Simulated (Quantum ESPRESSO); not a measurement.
# Calculated records

### Wannier-interpolated electron–phonon scattering in ZrC (Fm-3m)

Symmetry: Fm-3m, No. 225, cubic system. The conventional cell has a = 4.643 Å, b = 4.643 Å, c = 4.643 Å, α = 90.00°, β = 90.00°, γ = 90.00°. Nearest to Zr lie 6 C at 2.32 Å. Nearest to C lie 6 Zr at 2.32 Å. Farther neighbours are not listed.

```
CELL_PARAMETERS angstrom
0.00000 2.32159 2.32159
2.32159 0.00000 2.32159
2.32159 2.32159 0.00000
ATOMIC_POSITIONS crystal
Zr 0.50000 0.50000 0.50000
C 0.00000 0.00000 0.00000
```

```yaml
method: DFT LDA, scalar-relativistic, plane waves, PseudoDojo 0.4.1 norm-conserving pseudopotentials
program: Quantum ESPRESSO 7.5
settings_of_one_run: cutoff 1115.7 eV, cold occupations, smearing width 0.2721 eV, n Wannier 9, projections Zr: s;d, C: p, frozen window top 2.5 eV over the Fermi level, coarse k mesh 9×9×9, 3×3×3 q-mesh, 9×9×9 k-mesh, fine q mesh 16×16×16, fine mesh 32×32×32, delta width 0 eV; 0 is adaptive, window 0.32 eV, temperatures (150, 200, 273, 300, 400, 500) K
cost: 14 runs, 72 min in all on 8 MPI ranks of Intel Xeon Platinum 8259CL at 2.50GHz (Skylake/Cascade Lake), shared host (the runs of this entry)
notes: No branch goes imaginary on this path. The last refinement of the mesh moved the resistivity by 27 %, so it is not converged, and no rank of the meshes against a measured value means much. Between 150 and 500 K the resistivity rises by a factor of 2.72, against 3.33 for a straight line through the origin; phonon scattering should fall faster than that line on cooling, so the temperature dependence is not converged. The q mesh of ph.x (3×3×3), the k mesh and smearing of the ground state (9×9×9) and EPW’s coarse k mesh (9×9×9) were not varied. Only scattering by harmonic phonons counts; impurities, grain boundaries and thermal expansion are left out.
wannier_functions_band_error: 9 functions; 25 meV r.m.s.
resistivity_at_300_k_20x20x20: 26.2 μΩ cm
resistivity_at_300_k_26x26x26: 19.1 μΩ cm
resistivity_at_300_k_32x32x32: 24.3 μΩ cm
```

[The logs of pw.x and epw.x are selected lines.]

[Logs are printed without paths, hosts, clocks, repeated set-up lines and the standing remarks that a program may print on its own settings, such as how far it seeks lower states.]

[Hosts, paths, dates, database ids (printed as entryN), source tags and the programs' standing remarks are cut or masked in the printed files.]
